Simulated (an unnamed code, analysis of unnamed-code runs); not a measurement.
# AlH3 (R-3c): V_H, q = 0

Wanted: the geometry of V_H at charge 0 in AlH3 (R-3c), and the states that it brings. We take a cell of 64 host atoms with 1 H taken out.

Main program and level: unnamed code; plane-wave PAW DFT, r2SCAN; relaxation and single points of a defect supercell.

### 1. Set-up

The cell holds 63 atoms: 16 Al and 47 H. Its edges and angles: a = 9.361 Å, b = 9.361 Å, c = 9.361 Å, α = 56.5°, β = 56.5°, γ = 56.5°. It derives from AlH3 (space group R-3c). Nearest the centre at fractional (0.375, 0.561, 0.689): Al25 at 1.71 Å, Al57 at 1.71 Å, H30 at 2.41 Å, H13 at 2.41 Å, H28 at 2.41 Å, H23 at 2.41 Å, H31 at 2.42 Å, H42 at 2.42 Å.

The host's dielectric constants go in as inputs: (5.03, 5.03, 5.22) for the electrons alone, (11.55, 11.55, 14.49) with the ions, computed on the host (DFPT, PBEsol, on the LDA cell), and a cell off the functional's own equilibrium shifts the ionic part.

The cell's shortest repeat is 8.9 Å.

The run is spin-polarised, with the moment locked to 1 μB.

### 2. Relaxing the atoms, r2SCAN

Random displacements of about 0.05 Å break the site symmetry at the start, so that the relaxation can reach a distorted minimum if there is one. Forces are taken at the zone centre alone. The electron count is odd, so at least one spin is unpaired; this run locks the moment at 1 μB.

q0_M1.relax_smeared/input.yaml reads:

```yaml
crystal:
  lattice:
    - [4.43078852, 2.55811698, 7.83939977]
    - [-4.43078852, 2.55811698, 7.83939977]
    - [0.0, -5.11623385, 7.8393998]
  atoms:
    - { symbol: Al, position: [0.25, 0.25, 0.25] }
    - { symbol: Al, position: [0.0, 0.0, 0.0] }
    - { symbol: H, position: [0.18873475, 0.375, 0.06126525] }
    - { symbol: H, position: [0.375, 0.06126525, 0.18873475] }
    - { symbol: H, position: [0.43873475, 0.31126525, 0.125] }
    - { symbol: H, position: [0.125, 0.43873475, 0.31126525] }
    - { symbol: H, position: [0.31126525, 0.125, 0.43873475] }
    - { symbol: H, position: [0.06126525, 0.18873475, 0.375] }
    - { symbol: Al, position: [0.25, 0.25, 0.75] }
    - { symbol: Al, position: [0.0, 0.0, 0.5] }
    - { symbol: H, position: [0.18873475, 0.375, 0.56126525] }
    - { symbol: H, position: [0.375, 0.06126525, 0.68873475] }
    - { symbol: H, position: [0.43873475, 0.31126525, 0.625] }
    - { symbol: H, position: [0.125, 0.43873475, 0.81126525] }
    - { symbol: H, position: [0.31126525, 0.125, 0.93873475] }
    - { symbol: H, position: [0.06126525, 0.18873475, 0.875] }
    - { symbol: Al, position: [0.25, 0.75, 0.25] }
    - { symbol: Al, position: [0.0, 0.5, 0.0] }
    - { symbol: H, position: [0.18873475, 0.875, 0.06126525] }
    - { symbol: H, position: [0.375, 0.56126525, 0.18873475] }
    - { symbol: H, position: [0.43873475, 0.81126525, 0.125] }
    - { symbol: H, position: [0.125, 0.93873475, 0.31126525] }
    - { symbol: H, position: [0.31126525, 0.625, 0.43873475] }
    - { symbol: H, position: [0.06126525, 0.68873475, 0.375] }
    - { symbol: Al, position: [0.25, 0.75, 0.75] }
    - { symbol: Al, position: [0.0, 0.5, 0.5] }
    - { symbol: H, position: [0.18873475, 0.875, 0.56126525] }
    - { symbol: H, position: [0.43873475, 0.81126525, 0.625] }
    - { symbol: H, position: [0.125, 0.93873475, 0.81126525] }
    - { symbol: H, position: [0.31126525, 0.625, 0.93873475] }
    - { symbol: H, position: [0.06126525, 0.68873475, 0.875] }
    - { symbol: Al, position: [0.75, 0.25, 0.25] }
    - { symbol: Al, position: [0.5, 0.0, 0.0] }
    - { symbol: H, position: [0.68873475, 0.375, 0.06126525] }
    - { symbol: H, position: [0.875, 0.06126525, 0.18873475] }
    - { symbol: H, position: [0.93873475, 0.31126525, 0.125] }
    - { symbol: H, position: [0.625, 0.43873475, 0.31126525] }
    - { symbol: H, position: [0.81126525, 0.125, 0.43873475] }
    - { symbol: H, position: [0.56126525, 0.18873475, 0.375] }
    - { symbol: Al, position: [0.75, 0.25, 0.75] }
    - { symbol: Al, position: [0.5, 0.0, 0.5] }
    - { symbol: H, position: [0.68873475, 0.375, 0.56126525] }
    - { symbol: H, position: [0.875, 0.06126525, 0.68873475] }
    - { symbol: H, position: [0.93873475, 0.31126525, 0.625] }
    - { symbol: H, position: [0.625, 0.43873475, 0.81126525] }
    - { symbol: H, position: [0.81126525, 0.125, 0.93873475] }
    - { symbol: H, position: [0.56126525, 0.18873475, 0.875] }
    - { symbol: Al, position: [0.75, 0.75, 0.25] }
    - { symbol: Al, position: [0.5, 0.5, 0.0] }
    - { symbol: H, position: [0.68873475, 0.875, 0.06126525] }
    - { symbol: H, position: [0.875, 0.56126525, 0.18873475] }
    - { symbol: H, position: [0.93873475, 0.81126525, 0.125] }
    - { symbol: H, position: [0.625, 0.93873475, 0.31126525] }
    - { symbol: H, position: [0.81126525, 0.625, 0.43873475] }
    - { symbol: H, position: [0.56126525, 0.68873475, 0.375] }
    - { symbol: Al, position: [0.75, 0.75, 0.75] }
    - { symbol: Al, position: [0.5, 0.5, 0.5] }
    - { symbol: H, position: [0.68873475, 0.875, 0.56126525] }
    - { symbol: H, position: [0.875, 0.56126525, 0.68873475] }
    - { symbol: H, position: [0.93873475, 0.81126525, 0.625] }
    - { symbol: H, position: [0.625, 0.93873475, 0.81126525] }
    - { symbol: H, position: [0.81126525, 0.625, 0.93873475] }
    - { symbol: H, position: [0.56126525, 0.68873475, 0.875] }
  host:
    repeats: [2, 2, 2]
    atoms:
      - { symbol: Al, position: [0.5, 0.5, 0.5] }
      - { symbol: Al, position: [0.0, 0.0, 0.0] }
      # ... 6 more atoms of the perfect host
basis:
  ecutwfc: 500
  xc_grid: 2
hamiltonian:
  xc: r2scan
  pseudopotentials: { kind: paw, paw: { folder: soft_1 } }
kpoints:
  mp_grid: { grid: [1, 1, 1] }
magnetization:
  spin_polarized: true
  initial_magnetization: 1
  spin_locking: { lock_magnetization: hard }
scf:
  occupations: { method: fermi_dirac, width: 0.01 }
  max_iter: 60
output:
  forces: true
  charged_corrections:
    epsilon: [5.03, 5.03, 5.22]
    static_epsilon: [11.55, 11.55, 14.49]
    defect_position: [0.375, 0.561265, 0.688735]
relax:
  f_tol: 0.01
  max_steps: 80
  random_displacement: { amplitude: 0.05, seed: 8959 }
checkpoint:
  write: "../q0_M1.relax_smeared.run"
  compress: false
  write_wavefunctions: true
  write_every: 100000
```

Launch:

```console
dft run input.yaml --threads 4 --pin off --max-ram 7536MiB --backend cpu --events-out ev --progress --plain --runs-dir out
```

Numbers of over 12 decimals in the logs are rounded to 6 here.

Log:

```text
[... repeated set-up lines and file paths are left out, and long positions are rounded to six places ...]
Warning: This run holds its total moment fixed (magnetization.spin_locking.lock_magnetization: hard) and mixes its density by anderson or broyden (scf.mixing.algorithm, typed or taken by auto). [...]
Engine: dft, aarch64-unknown-linux-gnu
Pseudopotentials: kind: paw
Pseudopotential: Al, paw, valence charge 3, recommended cutoff 500 eV (meta_gga), soft_1/Al.paw
Pseudopotential: H, paw, valence charge 1, recommended cutoff 500 eV (meta_gga), soft_1/H.paw
Functional definition: r2SCAN
  parameter k0 = 0.174
  parameter k1 = 0.065
  parameter a1 = 4.9479
  exchange = r2scan_x(k0 = k0, k1 = k1, a1 = a1)
  correlation = r2scan_c
Crystal: 63 atoms, lattice volume = 533.133 Å³
Basis set: ecut = 500 eV, 13517 PW (Γ), exchange–correlation on 144×144×144 points (8 copies of the dense FFT grid, shifted against one another)
Bands: 111, of which v1, the nominal top of the filled ones, is band 48 counted from 1 (47 counted from 0)
Symmetry: 1 space group operations
k-points: 1
Non-local potential: Al, projectors of the file, l = 0: 2, l = 1: 2, l = 2: 1
Non-local potential: H, projectors of the file, l = 0: 2, l = 1: 1
PAW form: soft (Blöchl's): semilocal exchange-correlation on the pseudo side does not see the compensation charge
PAW frozen core: Al, regenerated for the run's functional (the file was generated under x = pbe(κ = 0.804, μ = 0.219515), c = pbe(β = 0.066725))
PAW one-centre angular grid: Al, 302 points (default); XC on 160 Gauss nodes
PAW one-centre angular grid: H, 302 points (default); XC on 160 Gauss nodes
Initial density: superposition of atomic densities (chi_scale 0.1, normalization cell, long waves kept (reshape's long-wave potential 0.02 eV rms))
Starting moments: Σ|m| = 1 μB on 63 of 63 sites
Initial wavefunctions: pseudopotential atomic-orbital guess
Functional: x = r2scan, c = r2scan; τ floored in thin density (d = 2e-4 eV/Å³)
SCF iter   1: F=—  HF=-9401.216858 eV  |F-HF|=—  |Δ(HF+E_count)|=         —  Δρ=4.67e-2 (↑4.50e-2 ↓4.67e-2)  dr2=3.60e1  dr2_τ=8.46e-2  dr2_m=8.07e-3  M=1.000 μB ∫|m|=1.007 μB  β_m=1.20  ethr=3.10e-3  ⟨swp⟩=6.0  Hψ=1110  notcnv=0  defer=63
preconditioner: auto → Resta (q_TF=auto, 2.047 Å⁻¹)  ε∞=2.6  [insulator: Δε(μ)=0.457 eV  Ē_g=12.496 eV  σ=0.010 eV  W_gap=1.00  n_scr=70 (ndim 8)  ℏωp=15.7 eV  f_vac=0.000  D(μ)=0.00/eV (n_scr^D=0)  ε∞_Penn≈2.6]
spin=Collinear: Resta preconditioning applied to the charge; magnetization (m = ρ↑ − ρ↓) channel mixes plain (no charge-response kernel on spin).
SCF iter   2: F=—  HF=-9398.266752 eV  |F-HF|=—  |Δ(HF+E_count)|=    2.95e0  Δρ=3.27e-2 (↑3.23e-2 ↓3.27e-2)  dr2=1.81e1  dr2_τ=8.53e-2  dr2_m=2.44e-3  M=1.000 μB ∫|m|=1.114 μB  β_m=1.20  ethr=3.10e-3  ⟨swp⟩=2.5  Hψ=318  notcnv=0  defer=112  κ⁻¹=1.0e0(r=1)
SCF iter   3: F=—  HF=-9396.896096 eV  |F-HF|=—  |Δ(HF+E_count)|=    1.37e0  Δρ=6.86e-3 (↑6.86e-3 ↓4.28e-3)  dr2=1.58e0  dr2_τ=3.40e-3  dr2_m=3.72e-2  M=1.000 μB ∫|m|=1.216 μB  β_m=1.20  ethr=3.10e-3  ⟨swp⟩=3.0  Hψ=235  notcnv=0  defer=112  κ⁻¹=4.6e-3(r=2)
SCF iter   4: F=—  HF=-9396.898123 eV  |F-HF|=—  |Δ(HF+E_count)|=   2.03e-3  Δρ=5.85e-3 (↑5.85e-3 ↓3.86e-3)  dr2=1.20e0  dr2_τ=1.28e-2  dr2_m=1.82e-2  M=1.000 μB ∫|m|=1.172 μB  β_m=1.20  ethr=1.67e-3  ⟨swp⟩=2.5  Hψ=271  notcnv=0  defer=112  κ⁻¹=1.4e-3(r=3)
SCF iter   5: F=—  HF=-9396.682040 eV  |F-HF|=—  |Δ(HF+E_count)|=   2.16e-1  Δρ=2.39e-3 (↑2.16e-3 ↓2.39e-3)  dr2=1.83e-1  dr2_τ=7.42e-2  dr2_m=1.86e-3  M=1.000 μB ∫|m|=1.099 μB  β_m=1.20  ethr=1.26e-3  ⟨swp⟩=3.0  Hψ=206  notcnv=0  defer=112  κ⁻¹=4.0e-4(r=4)
SCF iter   6: F=—  HF=-9396.801069 eV  |F-HF|=—  |Δ(HF+E_count)|=   1.19e-1  Δρ=1.39e-3 (↑1.39e-3 ↓1.36e-3)  dr2=5.32e-2  dr2_τ=4.94e-4  dr2_m=5.75e-4  M=1.000 μB ∫|m|=1.088 μB  β_m=1.20  ethr=1.93e-4  ⟨swp⟩=3.0  Hψ=290  notcnv=0  defer=112  κ⁻¹=3.8e-4(r=5)
SCF iter   7: F=—  HF=-9396.803505 eV  |F-HF|=—  |Δ(HF+E_count)|=   2.44e-3  Δρ=7.76e-4 (↑7.76e-4 ↓6.51e-4)  dr2=1.02e-2  dr2_τ=7.29e-5  dr2_m=2.49e-4  M=1.000 μB ∫|m|=1.089 μB  β_m=1.20  ethr=5.60e-5  ⟨swp⟩=3.0  Hψ=214  notcnv=0  defer=112  κ⁻¹=1.3e-4(r=6)
SCF iter   8: F=—  HF=-9396.805348 eV  |F-HF|=—  |Δ(HF+E_count)|=   1.84e-3  Δρ=3.99e-4 (↑3.35e-4 ↓3.99e-4)  dr2=3.24e-3  dr2_τ=1.29e-5  dr2_m=6.84e-5  M=1.000 μB ∫|m|=1.091 μB  β_m=1.20  ethr=1.07e-5  ⟨swp⟩=2.5  Hψ=345  notcnv=0  defer=112  κ⁻¹=4.6e-5(r=7)
SCF iter   9: F=—  HF=-9396.805046 eV  |F-HF|=—  |Δ(HF+E_count)|=   3.02e-4  Δρ=1.35e-4 (↑9.60e-5 ↓1.35e-4)  dr2=2.75e-4  dr2_τ=9.67e-7  dr2_m=1.73e-5  M=1.000 μB ∫|m|=1.090 μB  β_m=1.20  ethr=3.41e-6  ⟨swp⟩=2.5  Hψ=210  notcnv=0  defer=112  κ⁻¹=2.7e-5(r=8)
SCF iter  10: F=—  HF=-9396.805336 eV  |F-HF|=—  |Δ(HF+E_count)|=   2.90e-4  Δρ=6.40e-5 (↑6.40e-5 ↓5.79e-5)  dr2=1.03e-4  dr2_τ=3.24e-7  dr2_m=2.82e-6  M=1.000 μB ∫|m|=1.091 μB  β_m=1.20  ethr=2.89e-7  ⟨swp⟩=2.5  Hψ=212  notcnv=0  defer=112  κ⁻¹=1.3e-6(r=8)
SCF iter  11: F=—  HF=-9396.805370 eV  |F-HF|=—  |Δ(HF+E_count)|=   3.41e-5  Δρ=3.20e-5 (↑2.58e-5 ↓3.20e-5)  dr2=1.46e-5  dr2_τ=6.15e-8  dr2_m=8.22e-7  M=1.000 μB ∫|m|=1.091 μB  β_m=1.20  ethr=1.08e-7  ⟨swp⟩=2.0  Hψ=194  notcnv=0  defer=112  κ⁻¹=1.3e-5(r=8)
SCF iter  12: F=—  HF=-9396.805372 eV  |F-HF|=—  |Δ(HF+E_count)|=   2.39e-6  Δρ=1.54e-5 (↑1.54e-5 ↓1.26e-5)  dr2=3.63e-6  dr2_τ=1.56e-8  dr2_m=2.19e-7  M=1.000 μB ∫|m|=1.091 μB  β_m=1.20  ethr=1.54e-8  ⟨swp⟩=2.0  Hψ=207  notcnv=0  defer=112  κ⁻¹=2.5e-6(r=8)
SCF iter  13: F=—  HF=-9396.805375 eV  |F-HF|=—  |Δ(HF+E_count)|=   2.96e-6  Δρ=5.79e-6 (↑5.79e-6 ↓5.29e-6)  dr2=5.27e-7  dr2_τ=3.13e-9  dr2_m=1.37e-8  M=1.000 μB ∫|m|=1.091 μB  β_m=1.20  ethr=2.63e-9  ⟨swp⟩=4.0  Hψ=434  notcnv=0  κ⁻¹=4.7e-6(r=8)
SCF iter  14: F=-9396.805376 eV  HF=-9396.805376 eV  |F-HF|=3.00e-8  |Δ(HF+E_count)|=   4.91e-7  Δρ=2.15e-6 (↑2.15e-6 ↓1.82e-6)  dr2=8.14e-8  dr2_τ=3.32e-10  dr2_m=1.90e-9  M=1.000 μB ∫|m|=1.091 μB  ethr=5.55e-10  ⟨swp⟩=3.5  Hψ=404  notcnv=0
SCF 1 converged in 14 iterations: F = -9396.805376 eV  dr2 = 8.14e-8
  greatest PAW one-centre occupation: 0.404 electrons in one spin orbital (limit 2), on the Al atom at site 56 (counted from 0), in its partial waves of l = 0
relax step   1: F+E_penalty+E_count = -9396.80537567 eV  Δ(F+E_penalty+E_count) = +0.000e0 eV  max|allowed force component| = 1.060e0 eV/Å  Δτ_max = 0.0000 Å  (14 SCF iters, dr2 threshold 2.50e-6 eV, accepted)
[... the SCF cycles and remarks between the steps are left out from here to the last step ...]
relax step   2: F+E_penalty+E_count = -9397.44289143 eV  Δ(F+E_penalty+E_count) = -6.375e-1 eV  max|allowed force component| = 3.214e-1 eV/Å  Δτ_max = 0.1063 Å  (8 SCF iters, dr2 threshold 7.02e-5 eV, accepted)
relax step   3: F+E_penalty+E_count = -9397.54160985 eV  Δ(F+E_penalty+E_count) = -9.872e-2 eV  max|allowed force component| = 6.638e-2 eV/Å  Δτ_max = 0.0615 Å  (8 SCF iters, dr2 threshold 6.45e-6 eV, accepted)
relax step   4: F+E_penalty+E_count = -9397.54685905 eV  Δ(F+E_penalty+E_count) = -5.249e-3 eV  max|allowed force component| = 7.111e-3 eV/Å  Δτ_max = 0.0170 Å  (8 SCF iters, dr2 threshold 2.75e-7 eV, accepted)
iter 1 solved again at ethr=6.82e-12 eV; its pass at ethr=3.10e-3 eV (dr2=6.48e-9 eV) is discarded
SCF iter   1: F=—  HF=-9397.546859 eV  |F-HF|=—  |Δ(HF+E_count)|=         —  Δρ=7.25e-7 (↑6.98e-7 ↓7.25e-7)  dr2=6.47e-9  dr2_τ=5.93e-11  dr2_m=2.45e-10  M=1.000 μB ∫|m|=1.097 μB  β_m=1.20  ethr=6.82e-12  ⟨swp⟩=1.0  Hψ=620  notcnv=0  defer=112
SCF iter   2: F=-9397.546859 eV  HF=-9397.546859 eV  |F-HF|=2.97e-9  |Δ(HF+E_count)|=  9.20e-10  Δρ=5.12e-7 (↑4.95e-7 ↓5.12e-7)  dr2=3.45e-9  dr2_τ=2.83e-11  dr2_m=1.71e-11  M=1.000 μB ∫|m|=1.097 μB  ethr=6.82e-12  ⟨swp⟩=2.0  Hψ=325  notcnv=0
SCF 5 converged in 2 iterations: F = -9397.546859 eV  dr2 = 3.45e-9
relax step   5: F+E_penalty+E_count = -9397.54685905 eV  Δ(F+E_penalty+E_count) = -1.122e-9 eV  max|allowed force component| = 7.119e-3 eV/Å  Δτ_max = 0.0000 Å  (2 SCF iters, accepted)
NSCF: frozen V_eff on 1 k-points
the band table was solved once a step of the walk had ended and its energy, with any forces and stress, was formed, with the checks that follow a solve (1378 applications of the Hamiltonian). They found nothing against the state; [...]
iter 1 solved again at ethr=3.63e-12 eV; its pass at ethr=3.10e-3 eV (dr2=3.45e-9 eV) is discarded
SCF iter   1: F=—  HF=-9397.546859 eV  |F-HF|=—  |Δ(HF+E_count)|=         —  Δρ=5.12e-7 (↑4.94e-7 ↓5.12e-7)  dr2=3.44e-9  dr2_τ=2.83e-11  dr2_m=1.71e-11  M=1.000 μB ∫|m|=1.097 μB  β_m=1.20  ethr=3.63e-12  ⟨swp⟩=1.0  Hψ=620  notcnv=0
SCF iter   2: F=-9397.546859 eV  HF=-9397.546859 eV  |F-HF|=1.96e-9  |Δ(HF+E_count)|=   1.41e-9  Δρ=3.72e-7 (↑3.70e-7 ↓3.72e-7)  dr2=1.87e-9  dr2_τ=1.54e-11  dr2_m=1.23e-12  M=1.000 μB ∫|m|=1.097 μB  ethr=3.62e-12  ⟨swp⟩=2.0  Hψ=325  notcnv=0
SCF 6 converged in 2 iterations: F = -9397.546859 eV  dr2 = 1.87e-9
NSCF: frozen V_eff on 1 k-points
the band table was solved once a step of the walk had ended and its energy, with any forces and stress, was formed, with the checks that follow a solve (888 applications of the Hamiltonian). They found nothing against the state; [...]
SCF converged after 2 iterations
Stability not checked: this state was not tested for a lower state beside it, because the mixer in use, unlike msr1, does not test its closes by its own steps (another_mixer; see scf.mixing.algorithm and scf.lower_state_search)
Magnetization: 1.0000 μB (48.0000 up, 47.0000 down)
Absolute magnetization: 1.1046 μB (∫|ρ↑−ρ↓|, with the PAW one-centre terms)
Spin contamination: 0.0034 ħ² per cell (⟨S²⟩ above its minimum at these occupations)
Per-site moments (μB) at R_I (Å): [(9.463902434196906e-5, 0.708924), (9.10617880767504e-5, 0.706060), (0.000735162, 0.708924), [... 60 left out ...]
Free energy (F): -9397.546859 eV
Harris-Foulkes:  -9397.546859 eV  (|F-HF|=1.96e-9)
Internal energy: -9397.546859 eV  (E = F + TS)
E sigma→0 (E₀):  -9397.546859 eV
Fermi energy:    3.391756 (↑ 3.391807, ↓ 2.342158) eV
--- Per-component energies (eV) ---
  E_band       = -219.678515
  E_kinetic    = 1052.778270
  E_local      = -671.322083  (includes V_loc(G=0)·N_el)
  E_nonlocal   = 163.674745
  E_hartree    = 195.259153
  E_xc         = -999.948437
  E_vxc        = -1109.521375  (∫ρ·V_xc dr)
  E_paw        = -7626.477697  (= ΣΔE_a)
  E_vpaw       = -91.043242  (= ΣTr[D̂ρ^β])
  E_aug_tail   = -0.004138  (compensation charges beyond the density's cutoff)
  E_vtau       = 45.240994  (kinetic-family band-sum trace: ∫τ·v_τ [+ j·A + Jᵃ·Aᵃ] dr)
  E_ewald      = -1510.544943
  E_core_change = -0.961729  (= ΣΔE_core)
  E_smearing   = -0.000000  (= −TS)
  E_closure    = -0.000000  (closes the sum)
  Σ components = -9397.546859   (vs F -9397.546859, Δ=0.00e0)
--- Forces (eV/Å), atoms counted from 1 ---
  atom   1  Al    -0.00214885    -0.00456677    -0.00605066
  atom   2  Al    -0.00001037    -0.00119102    -0.00150842
  [... 10 atoms left out ...]
  atom  13  H     -0.00073103    -0.00125327    -0.00492304
  [... 9 atoms left out ...]
  atom  23  H      0.00166817     0.00102847     0.00074712
  [... 1 atom left out ...]
  atom  25  Al     0.00155107     0.00681412    -0.00098615
  [... 1 atom left out ...]
  atom  27  H     -0.00164873    -0.00062483    -0.00013514
  atom  28  H     -0.00313027     0.00174526     0.00174409
  [... 1 atom left out ...]
  atom  30  H      0.00026823     0.00022057     0.00553810
  atom  31  H     -0.00197098    -0.00712133    -0.00206176
  [... 10 atoms left out ...]
  atom  42  H      0.00200934    -0.00168914     0.00085871
  [... 12 atoms left out ...]
  atom  55  H      0.00128104    -0.00001342    -0.00233768
  [... 1 atom left out ...]
  atom  57  Al    -0.00109798    -0.00254383     0.00101509
  [... 6 atoms left out ...]
  max |Σ_I F_I| component: 4.60e-5 eV/Å
--- Band table (eV) ---
  k-point 0 ↑: bands = ["-8.0323", "-5.8696", "-5.8294", "-5.6114", [... 103 left out ...] "12.5889", "13.0158", "13.1271", "13.6353"]
  k-point 0 ↓: bands = ["-7.9973", "-5.8495", "-5.8049", "-5.5845", [... 103 left out ...] "12.6414", "13.1466", "13.2022", "13.6737"]
--- Relaxed structure (5 steps of the walk, 5 accepted, 0 SCFs on fresh bases) ---
  F+E_penalty+E_count = -9397.54685905 eV   max|allowed force component| = 7.119e-3 eV/Å
  atoms:
    - { symbol: Al, position: [0.249906, 0.249289, 0.250558] }
    - { symbol: Al, position: [0.000873, -0.001896, -0.000114] }
    [... 10 atoms left out ...]
    - { symbol: H, position: [0.436796, 0.312747, 0.633379] }
    [... 9 atoms left out ...]
    - { symbol: H, position: [0.301774, 0.628639, 0.445544] }
    [... 1 atom left out ...]
    - { symbol: Al, position: [0.254035, 0.747288, 0.744816] }
    [... 1 atom left out ...]
    - { symbol: H, position: [0.192980, 0.873703, 0.553957] }
    - { symbol: H, position: [0.447208, 0.804380, 0.621524] }
    [... 1 atom left out ...]
    - { symbol: H, position: [0.312108, 0.616547, 0.937470] }
    - { symbol: H, position: [0.062590, 0.687513, 0.870282] }
    [... 10 atoms left out ...]
    - { symbol: H, position: [0.686460, 0.379700, 0.562441] }
    [... 12 atoms left out ...]
    - { symbol: H, position: [0.555963, 0.696226, 0.376335] }
    [... 1 atom left out ...]
    - { symbol: Al, position: [0.494873, 0.505426, 0.502740] }
    [... 6 atoms left out ...]
```

Run time: 57 s. Hardware: 4 threads of Arm Neoverse V1, shared host; peak memory 1.1 GiB; 3.7 min of CPU time.

The steps of the relaxation:

| step | energy less that of the first step (eV) | largest force component (eV/Å) |
| --- | --- | --- |
| 1 | 0.0000 | 1.0600 |
| 2 | -0.6375 | 0.3214 |
| 3 | -0.7362 | 0.0664 |
| 4 | -0.7415 | 0.0071 |
| 5 | -0.7415 | 0.0071 |

The atoms that moved most (Å, from the sites as typed, ahead of the random displacement, the mean shift of all atoms taken out):

| atom | dx | dy | dz | length |
| --- | --- | --- | --- | --- |
| H30 | 0.043 | -0.010 | -0.066 | 0.079 |
| H13 | -0.014 | -0.041 | 0.066 | 0.079 |
| H28 | 0.070 | 0.025 | -0.011 | 0.075 |
| H23 | -0.057 | -0.047 | 0.011 | 0.074 |
| H55 | -0.055 | 0.002 | 0.031 | 0.063 |
| H27 | 0.026 | 0.048 | -0.030 | 0.062 |
| H22 | -0.039 | 0.041 | -0.017 | 0.060 |
| H53 | -0.016 | 0.055 | 0.016 | 0.059 |

The largest force component ends at 0.0071 eV/Å, within the tolerance of 0.01 eV/Å. The energy fell by 0.74 eV, counted from the randomly displaced start.

Neighbours of the ideal centre at the end:

| atom | distance (Å) |
| --- | --- |
| Al57 | 1.663 |
| Al25 | 1.663 |
| H30 | 2.349 |
| H13 | 2.352 |
| H28 | 2.383 |
| H23 | 2.390 |
| H42 | 2.394 |
| H31 | 2.399 |
| H55 | 2.415 |
| H27 | 2.418 |

[end of part 1 of 2]

[Logs are printed without paths, hosts, clocks, repeated set-up lines and the standing remarks that a program may print on its own settings, such as how far it seeks lower states.]

[Hosts, paths, dates, database ids (printed as entryN), source tags and the programs' standing remarks are cut or masked in the printed files.]

[A defect's name tells the site on which it was built; relaxed atoms can leave that site.]

[For some hosts the program warned that the k-mesh of the response run may be too coarse for force constants and the static dielectric constant; such warnings are not shown here.]
